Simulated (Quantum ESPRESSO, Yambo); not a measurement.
Two runs on RbCl (Fm-3m).

```xyz
2
Lattice="0.0000 3.2895 3.2895 3.2895 0.0000 3.2895 3.2895 3.2895 0.0000" Properties=species:S:1:pos:R:3 pbc="T T T"
Rb    0.0000    0.0000    0.0000
Cl    3.2895    3.2895    3.2895
```

The cell and positions come from the Crystallography Open Database and are kept as given unless a step says otherwise.

The first (Yambo, G0W0 on PBE, norm-conserving files, 4×4×4 mesh, 112 bands, screening to 122.5 eV, Godby-Needs plasmon pole) moved the gap on the mesh from 5.00 eV to 7.73 eV.

Q: What gap does the second give (Yambo, evGW0 on PBE, norm-conserving files, 4×4×4 mesh, 112 bands, screening to 122.5 eV, Godby-Needs plasmon pole, carried to self-consistency)?

7.92 eV, that is +0.19 eV from the first. Updating the levels in G widens the gap a little.

The many-body steps are scalar-relativistic: spin-orbit coupling is not in them.

Measured cost of this study's runs, whether or not they are used above (PBE, RbCl, 2 atoms, cutoff 50 Ry), all on 4 MPI ranks of Arm Neoverse V1, shared host:

| program | run | k-mesh | bands | screening cutoff | frequencies | wall time |
| --- | --- | --- | --- | --- | --- | --- |
| Quantum ESPRESSO's pw.x | SCF | 6×6×6 | – | – | – | 3.6 s |
| Quantum ESPRESSO's pw.x | states at fixed density | 4×4×4 | 112 | – | – | 6 s |

Each time is that of one step. Some steps read the files of earlier runs, which need not all be listed here.

[Paths, hosts, dates, memory and timing lines, banners, echoed tables and standing remarks are left out of the program output.]

[Logs are printed without paths, hosts, clocks, repeated set-up lines and the standing remarks that a program may print on its own settings, such as how far it seeks lower states.]

[Runs of the session that timed out or met a known fault of the program may be left out.]

[Hosts, paths, dates, database ids (printed as entryN), source tags and the programs' standing remarks are cut or masked in the printed files.]

[This study's Quantum ESPRESSO runs used version 7.5.]
